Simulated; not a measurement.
# Moving the knobs of a GW run on GaP (P6_3mc)

Aim: change settings of a G0W0 run on GaP (P6_3mc) and see what moves.

Calculated with an electronic-structure code; G0W0 on r2SCAN, plane waves, PAW; PAW set soft_1.

## (1) The structure

The structure is hexagonal, space group P6_3mc (No. 186). Conventional cell: a = 3.842 Å, b = 3.842 Å, c = 6.333 Å, α = 90.00°, β = 90.00°, γ = 120.00°. Ga has 4 P at 2.36 to 2.37 Å nearest. Nearest to P lie 4 Ga at 2.36 to 2.37 Å. Farther neighbours are not listed.

Coordinates:

```cif
data_structure
_symmetry_space_group_name_H-M 'P6_3mc'
_symmetry_Int_Tables_number 186
_cell_length_a 3.8417
_cell_length_b 3.8417
_cell_length_c 6.3329
_cell_angle_alpha 90.000
_cell_angle_beta 90.000
_cell_angle_gamma 120.000
_cell_volume 80.94
loop_
_atom_site_label
_atom_site_type_symbol
_atom_site_symmetry_multiplicity
_atom_site_Wyckoff_symbol
_atom_site_fract_x
_atom_site_fract_y
_atom_site_fract_z
_atom_site_occupancy
Ga1 Ga 2 b 0.66667 0.33333 0.50005 1
P1 P 2 b 0.66667 0.33333 0.87395 1
```

The cell and positions are those that the Materials Project relaxed with its own functionals (PBE, PBE+U or r2SCAN), kept fixed. This is not the form that GaP usually takes at ambient conditions.

## (2) The base run: 6×6×4 mesh, 85 empty bands, screening to 60 eV, PAW set soft_1 files

G0W0 replaces the xc potential by the self-energy, built once from these orbitals. Only a window of levels is corrected, while the sums run over the empty bands that the input names. This step takes PAW set soft_1 files.

File input.yaml:

```yaml
crystal:
  lattice:
    - [3.8417188846, 0.0, 0.0]
    - [-1.9208594423, 3.3270261483, 0.0]
    - [0.0, 0.0, 6.33293273]
  atoms:
    - { symbol: Ga, position: [0.66666667, 0.33333333, 0.50005449] }
    - { symbol: Ga, position: [0.33333333, 0.66666667, 5.449e-05] }
    - { symbol: P, position: [0.66666667, 0.33333333, 0.87394551] }
    - { symbol: P, position: [0.33333333, 0.66666667, 0.37394551] }
kpoints:
  mp_grid: { grid: [6, 6, 4] }
hamiltonian:
  xc: r2scan
  pseudopotentials: { kind: paw, paw: { folder: soft_1 } }
scf:
  occupations: { method: fixed }
gw:
  n_empty_bands: 85
  ecut_chi: 60
  qp_bands: [v2, c2]
  qp_kpoints: band_edges
  screening: { model: contour_deformation }
```

Started as:

```bash
$ dft run input.yaml --threads 3 --pin off --max-ram 92160MiB --backend cuda --events-out ev --progress --plain --runs-dir out --devices 1 --max-vram 13GiB
```

Numbers of over 12 decimals in the logs are rounded to 6 here.

What it wrote:

```text
GPUs: using 1 of 1 available (devices: 1).
Engine: dft, x86_64-unknown-linux-gnu
Pseudopotentials: kind: paw
Pseudopotential: Ga, paw, valence charge 13, recommended cutoff 500 eV (meta_gga), soft_1/Ga.paw
Pseudopotential: P, paw, valence charge 5, recommended cutoff 500 eV (meta_gga), soft_1/P.paw
Functional definition: r2SCAN
  parameter k0 = 0.174
  parameter k1 = 0.065
  parameter a1 = 4.9479
  exchange = r2scan_x(k0 = k0, k1 = k1, a1 = a1)
  correlation = r2scan_c
device memory: the entry about to start is reckoned to put 1.2 GiB on a device that reports 47.8 GiB free (of which the cap on the GPU budget leaves the run 13.0 GiB)
GPU FFT provider: cuFFT
GPU libraries: cuBLAS 13.8.2, cuFFT 12.4.0, cuSOLVER 12.3.4
Crystal: 4 atoms, lattice volume = 80.944 Å³
Basis set: ecut = 500 eV, 2033 PW (Γ), exchange–correlation on 120×120×192 points (64 copies of the dense FFT grid, shifted against one another)
Bands: 22, of which v1, the nominal top of the filled ones, is band 18 counted from 1 (17 counted from 0)
Symmetry: 12 space group operations
Space group: P63mc (ITA 186), of the structure as read, at distance tolerance 4.3e-5 Å
k-points: 21 of 144 (time reversal used)
Non-local potential: Ga, projectors of the file, l = 0: 2, l = 1: 2, l = 2: 3, l = 3: 1
Non-local potential: P, projectors of the file, l = 0: 2, l = 1: 2, l = 2: 1
PAW form: soft (Blöchl's): semilocal exchange-correlation on the pseudo side does not see the compensation charge
PAW frozen core: Ga, regenerated for the run's functional (the file was generated under x = pbe(κ = 0.804, μ = 0.219515), c = pbe(β = 0.066725))
PAW frozen core: P, regenerated for the run's functional (the file was generated under x = pbe(κ = 0.804, μ = 0.219515), c = pbe(β = 0.066725))
PAW one-centre angular grid: Ga, 590 points (default); XC on 160 Gauss nodes
PAW one-centre angular grid: P, 302 points (default); XC on 160 Gauss nodes
Initial density: superposition of atomic densities (chi_scale 0.1, normalization cell, long waves kept (reshape's long-wave potential 0.00 eV rms))
Initial wavefunctions: pseudopotential atomic-orbital guess
GPU buffer pool allocated for 43200 grid points (all kernels)
GPU transforms: local potential and band sums: pruned to the plane-wave sphere, on 30×30×48
Functional: x = r2scan, c = r2scan; τ floored in thin density (d = 2e-4 eV/Å³)
SCF iter   1: F=—  HF=-9100.929202 eV  |F-HF|=—  |Δ(HF+E_count)|=         —  Δρ=5.03e-2  dr2=1.36e0  dr2_τ=3.46e-2  ethr=3.10e-3  ⟨swp⟩=5.0  Hψ=1962  notcnv=0  defer=40
preconditioner: auto → Resta (q_TF=auto, 2.384 Å⁻¹)  ε∞=3.9  [insulator: Δε(μ)=1.815 eV  Ē_g=14.567 eV  n_scr=22 (ndim 8)  ℏωp=24.8 eV  f_vac=0.000  ε∞_Penn≈3.9]
[...]
E_paw        = -5146.444078  (= ΣΔE_a)
  E_vpaw       = -861.715377  (= ΣTr[D̂ρ^β])
  E_aug_tail   = 0.000064  (compensation charges beyond the density's cutoff)
  E_vtau       = 11.773863  (kinetic-family band-sum trace: ∫τ·v_τ [+ j·A + Jᵃ·Aᵃ] dr)
  E_ewald      = -2622.936358
  E_core_change = -1.487815  (= ΣΔE_core)
  E_smearing   = -0.000000  (= −TS)
  E_closure    = 0.000000  (closes the sum)
  Σ components = -9100.929644   (vs F -9100.929644, Δ=0.00e0)
--- Band table (eV; the first three rows and the last of 21) ---
  k-point 0: bands = [... 14 lower, 5.6913, 6.8031, 6.9940, 6.9940, 8.7318, 9.3735, 10.9137, 10.9137]
  k-point 1: bands = [... 14 lower, 5.8454, 5.8454, 6.7527, 6.7527, 8.9390, 10.1699, 11.1353, 11.1353]
  k-point 2: bands = [... 14 lower, 6.2581, 6.2581, 6.2581, 6.2581, 9.5300, 9.5300, 11.7165, 11.7165]
  k-point 20: bands = [... 14 lower, 2.8846, 2.8846, 5.1629, 5.1629, 9.8113, 9.8113, 12.1229, 12.1229]
--- G₀W₀: contour deformation, 6 samples at zero and on the imaginary axis and 1 off it, 144 q-points, 85 empty bands' worth ---
  eigenvalues of the whole cell's RPA ε∞ on this k-mesh (on a slab, of 1 + 4πα/V) = 8.7087, 9.3731, 9.3731; static W/v taken at q = 0 is 0.108812
  bands read: the sum over 103 bands ends inside a degenerate multiplet in 8 slots, whose members it reads at an even weight; the widest, k=2: bands 101 to 104 (counted from 1) at 3/4 each
  gw.qp_kpoints: band_edges: 14 of 21 stored k-points solved, in 1 pass; an edge of the gap read off the rows below is read off those points alone
    valence top: of the k-points left out ik 4 came nearest to being solved in a further pass, in band 18 (counted from 1, as in the quasiparticle table): it holds the edge there only if its correction is more favourable than any solved in that band by at least 0.651 eV; those differ by 0.149 eV
    conduction bottom: of the k-points left out ik 4 came nearest to being solved in a further pass, in band 19 (counted from 1, as in the quasiparticle table): it holds the edge there only if its correction is more favourable than any solved in that band by at least 0.649 eV; those differ by 0.363 eV
    ik  band        ε_KS         Σx   Σc(E_QP)       V_xc       Z   E_QP_lin       E_QP  E_QP is
     0    17      6.9940   -17.2038     1.5322   -15.6137  0.7814     6.9360     6.9361  root
     0    18      6.9940   -17.2038     1.5322   -15.6137  0.7814     6.9360     6.9361  root
     0    19      8.7318    -9.2411    -3.5198   -13.2498  0.7966     9.2228     9.2207  root
     0    20      9.3735   -10.5660    -3.6871   -14.8290  0.7919     9.9526     9.9493  root
     1    17      6.7527   -17.0569     1.5985   -15.3903  0.7804     6.6845     6.6846  root
     1    18      6.7527   -17.0569     1.5985   -15.3903  0.7804     6.6845     6.6846  root
     1    19      8.9390    -9.1465    -3.5696   -13.2139  0.7959     9.4391     9.4368  root
     1    20     10.1699    -9.8389    -3.8518   -14.2887  0.7870    10.7719    10.7678  root
[...]
20    17      5.1629   -16.3959     2.0332   -14.2551  0.7698     5.0553     5.0554  root
    20    18      5.1629   -16.3959     2.0332   -14.2551  0.7698     5.0553     5.0554  root
    20    19      9.8113    -8.3315    -3.7419   -12.5204  0.7937    10.2604    10.2583  root
    20    20      9.8113    -8.3315    -3.7419   -12.5204  0.7937    10.2604    10.2583  root
[key lines of the parts left out:]
SCF converged after 8 iterations
Free energy (F): -9100.929644 eV
Fermi energy:    6.993960 eV
```

Elapsed: 17 s, on 1 × NVIDIA H100 80GB HBM3 (shared by 6 runs) with 3 threads of AMD EPYC 7R13 (Zen 3), shared host; peak memory 1.3 GiB.

This step gave:

| Property | Result |
| --- | --- |
| bands summed | 103 |
| RPA ε∞ on this mesh (eigenvalues) | 8.709, 9.373, 9.373 |
| plane waves in the screening matrix | 97 |
| q-points in the mesh | 144 |
| G0W0 gap on the mesh | 2.153 eV |
| k of the valence top | 0, 0, 0 |
| k of the conduction bottom | 0, -0.5, 0 |
| starting gap on the mesh | 1.738 eV |
| Z at the valence top | 0.7814 |
| Z at the conduction bottom | 0.8004 |
| least direct G0W0 gap on the computed points | 2.285 eV |

The gap on the mesh goes from 1.74 eV to 2.15 eV, a correction of +0.42 eV, though a band edge has moved to another state.

## (3) Variant: fewer bands

input.yaml: that of step 2 with these lines changed.

```diff
@@ -11,3 +11,3 @@
 kpoints:
-  mp_grid: { grid: [6, 6, 4] }
+  mp_grid: { grid: [6, 6, 2] }
 hamiltonian:
@@ -18,3 +18,3 @@
 gw:
-  n_empty_bands: 85
+  n_empty_bands: 36
   ecut_chi: 60
```

What it wrote:

```text
GPUs: using 1 of 1 available (devices: 1).
[...]
GPU FFT provider: cuFFT
GPU libraries: cuBLAS 13.8.2, cuFFT 12.4.0, cuSOLVER 12.3.4
Crystal: 4 atoms, lattice volume = 80.944 Å³
Basis set: ecut = 500 eV, 2033 PW (Γ), exchange–correlation on 120×120×192 points (64 copies of the dense FFT grid, shifted against one another)
Bands: 22, of which v1, the nominal top of the filled ones, is band 18 counted from 1 (17 counted from 0)
[... 1 set-up line as in the run before ...]
[...]
k-points: 14 of 72
[...]
GPU buffer pool allocated for 43200 grid points (all kernels)
[...]
SCF iter   1: F=—  HF=-9100.940831 eV  |F-HF|=—  |Δ(HF+E_count)|=         —  Δρ=5.02e-2  dr2=1.36e0  dr2_τ=3.44e-2  ethr=3.10e-3  ⟨swp⟩=5.0  Hψ=1307  notcnv=0  defer=27
[...]
SCF iter   8: F=-9100.942772 eV  HF=-9100.942772 eV  |F-HF|=3.25e-9  |Δ(HF+E_count)|=   4.69e-7  Δρ=6.18e-6  dr2=2.00e-8  dr2_τ=2.22e-10  ethr=2.78e-10  ⟨swp⟩=6.2  Hψ=1311  notcnv=0
SCF 1 converged in 8 iterations: F = -9100.942772 eV  dr2 = 2.00e-8
[...]
NSCF: frozen V_eff on 14 k-points, pencils in batches of 32, up to order 88
[...]
NSCF: frozen V_eff on 14 k-points
G₀W₀ screening: q 1/14
[... further progress lines ...]
SCF converged after 8 iterations
Free energy (F): -9100.942772 eV
[...]
Internal energy: -9100.942772 eV  (E = F + TS)
E sigma→0 (E₀):  -9100.942772 eV
Fermi energy:    6.991628 eV
[...]
--- Band table (eV; the first three rows and the last of 14) ---
  k-point 0: bands = [... 14 lower, 5.6893, 6.8009, 6.9916, 6.9916, 8.7306, 9.3717, 10.9131, 10.9131]
  k-point 1: bands = [... 14 lower, 6.2559, 6.2559, 6.2559, 6.2559, 9.5288, 9.5288, 11.7157, 11.7157]
  k-point 2: bands = [... 14 lower, 5.0939, 5.1643, 6.4073, 6.6224, 9.5398, 10.2596, 11.3243, 11.5397]
  k-point 13: bands = [... 14 lower, 2.8833, 2.8833, 5.1611, 5.1611, 9.8101, 9.8101, 12.1223, 12.1223]
[...]
0    17      6.9916   -17.1976     1.7986   -15.6140  0.7828     7.2063     7.2067  root
     0    18      6.9916   -17.1976     1.7986   -15.6140  0.7828     7.2063     7.2067  root
     0    19      8.7306    -9.2720    -3.1609   -13.2490  0.7989     9.5533     9.5467  root
     0    20      9.3717   -10.4887    -3.4287   -14.8295  0.7925    10.2931    10.2838  root
     1    17      6.2559   -16.8131     1.9890   -15.0055  0.7798     6.4371     6.4374  root
     1    18      6.2559   -16.8131     1.9890   -15.0055  0.7798     6.4371     6.4374  root
     1    19      9.5288    -9.0180    -3.3420   -13.2286  0.7956    10.4058    10.3974  root
     1    20      9.5288    -9.0180    -3.3420   -13.2286  0.7956    10.4058    10.3974  root
[...]
13    17      5.1611   -16.4667     2.3596   -14.2547  0.7692     5.3085     5.3087  root
    13    18      5.1611   -16.4667     2.3596   -14.2547  0.7692     5.3085     5.3087  root
    13    19      9.8101    -8.2624    -3.4762   -12.5218  0.7939    10.6006    10.5932  root
    13    20      9.8101    -8.2624    -3.4762   -12.5218  0.7939    10.6006    10.5932  root
```

It took 11 s on 1 × NVIDIA H100 80GB HBM3 (shared by 6 runs) with 3 threads; peak memory 1.1 GiB; 9.1 s of CPU time.

Against the base:

```tsv
setting	base	variant
mesh	6×6×4	6×6×2
empty bands	85	36
```

```tsv
quantity	variant	base
starting gap on the mesh	1.739	1.738
G0W0 gap on the mesh	2.184	2.153
least direct G0W0 gap on the computed points	2.340	2.285
Z at the valence top	0.783	0.781
Z at the conduction bottom	0.802	0.800
```

## (4) What came out

```yaml
base: 2.15 eV, 17 s
fewer_bands: 2.18 eV, 11 s
```

**Reading.** Fewer bands: the gap moves by +0.03 eV; such settings are too crude to quote. The variant differs from the base in mesh and empty bands together, so the change can't be laid to one of them. All runs here use a coarse mesh and modest cutoffs; they test settings and are not final values. The many-body steps are scalar-relativistic: spin-orbit coupling is not in them.

[Paths, hosts, dates, memory and timing lines, banners, echoed tables and standing remarks are left out of the program output.]

[Logs are printed without paths, hosts, clocks, repeated set-up lines and the standing remarks that a program may print on its own settings, such as how far it seeks lower states.]

[Runs of the session that timed out or met a known fault of the program may be left out.]

[Cells called generated may have been cut or substituted from an entry of the Crystallography Open Database or the Materials Project.]

[Hosts, paths, dates, database ids (printed as entryN), source tags and the programs' standing remarks are cut or masked in the printed files.]
